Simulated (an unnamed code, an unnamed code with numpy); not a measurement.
# SnO2 (Cassiterite): Seebeck coefficient, 600 K against p-type doping, fitted and tested on a withheld row

System: SnO2 (Cassiterite), 2 Sn and 4 O in the cell, space group P4_2/mnm. Cell as run: a = 4.769, b = 4.769, c = 3.211 Å, angles 90.0, 90.0, 90.0°, 6 atoms. From the study “SnO2 (Cassiterite): band edges, effective masses and transport”.

Method: DFT PBEsol, scalar-relativistic, plane waves, PAW; PAW set soft_1 (unnamed code). Settings shared by all rows: cutoff 600 eV. Semilocal functionals usually give gaps that are too small, and light masses that are too light along with them. Spin–orbit coupling is left out, which can shift and split bands of the heavier elements.

Boltzmann transport in rigid bands with a constant relaxation time, without phonon drag. Mean of the diagonal.

Computed values, one withheld:

| p-type doping (cm⁻³) | Seebeck coefficient, 600 K (μV/K) |
| --- | --- |
| 1.000e17 | 816.4 |
| 1.000e18 | 642.3 |
| 3.000e18 | 548.0 |
| 1.000e19 | ? |
| 3.000e19 | 351.7 |
| 1.000e20 | 253.1 |
| 3.000e20 | 171.4 |
| 1.000e21 | 101.1 |

Choose a law, fit it, and give the withheld Seebeck coefficient, 600 K (p-type doping = 1.000e19 cm⁻³).

**Law.** For a non-degenerate semiconductor the Seebeck coefficient moves by (k/e) ln 10 = 198 μV/K for each decade of carriers, a straight line in log10 n. Only rows with |S| over 200 μV/K (a picked bound, near the onset of degeneracy) and past any maximum of |S| are used. In symbols, S = c0 + c1 log10 n, with Seebeck coefficient, 600 K in μV/K.

**Fit.** Least squares on 5 rows: the means are 18.5908 for log10 n and 522.3 for the value; the sums about the means are Sxx = 5.66383 and Sxy = -1072.22. So c1 = Sxy/Sxx = -189.309 and c0 = 522.3 − c1 × 18.5908 = 4041.71.

| p-type doping (cm⁻³) | log10 n | computed | fit | computed − fit |
| --- | --- | --- | --- | --- |
| 1.000e17 | 17 | 816.4 | 823.46 | -7.06 |
| 1.000e18 | 18 | 642.3 | 634.15 | 8.15 |
| 3.000e18 | 18.477 | 548.0 | 543.85 | 4.15 |
| 3.000e19 | 19.477 | 351.7 | 354.54 | -2.84 |
| 1.000e20 | 20 | 253.1 | 255.53 | -2.43 |

The slope is -189 μV/K a decade, 95 % of the non-degenerate 198.

**Prediction.** At p-type doping = 1.000e19 cm⁻³, log10 n = 19, so the law predicts 444.84 μV/K. The computed value is 444.8 μV/K, within one unit of its last digit of the prediction. The row lies between fitted rows, so this is an interpolation. The miss is of the size of the rounding of the printed values.

Wall times in the study that this comes from, which may hold more runs than are used here (unnamed code, PBEsol, SnO2, 6 atoms, cutoff 600 eV), all on 4 threads of Arm Neoverse V1, shared host:

| run | k-mesh | dense mesh | runs | wall time |
| --- | --- | --- | --- | --- |
| SCF | 4×4×6 | – | 1 | 1.5 s |
| cell relaxation | 6×6×8 | – | 2 | 6.3 to 17 s each |
| SCF, dense-mesh levels and bands, from a saved state | 6×6×8 | 10×10×16 | 1 | 11 s |
| SCF and states at listed k-points, from a saved state | 6×6×8 | – | 1 | 7.2 s |

Each time is that of one step. Some steps read the files of earlier runs, which need not all be listed here.

[Hosts, paths, dates, database ids (printed as entryN), source tags and the programs' standing remarks are cut or masked in the printed files.]
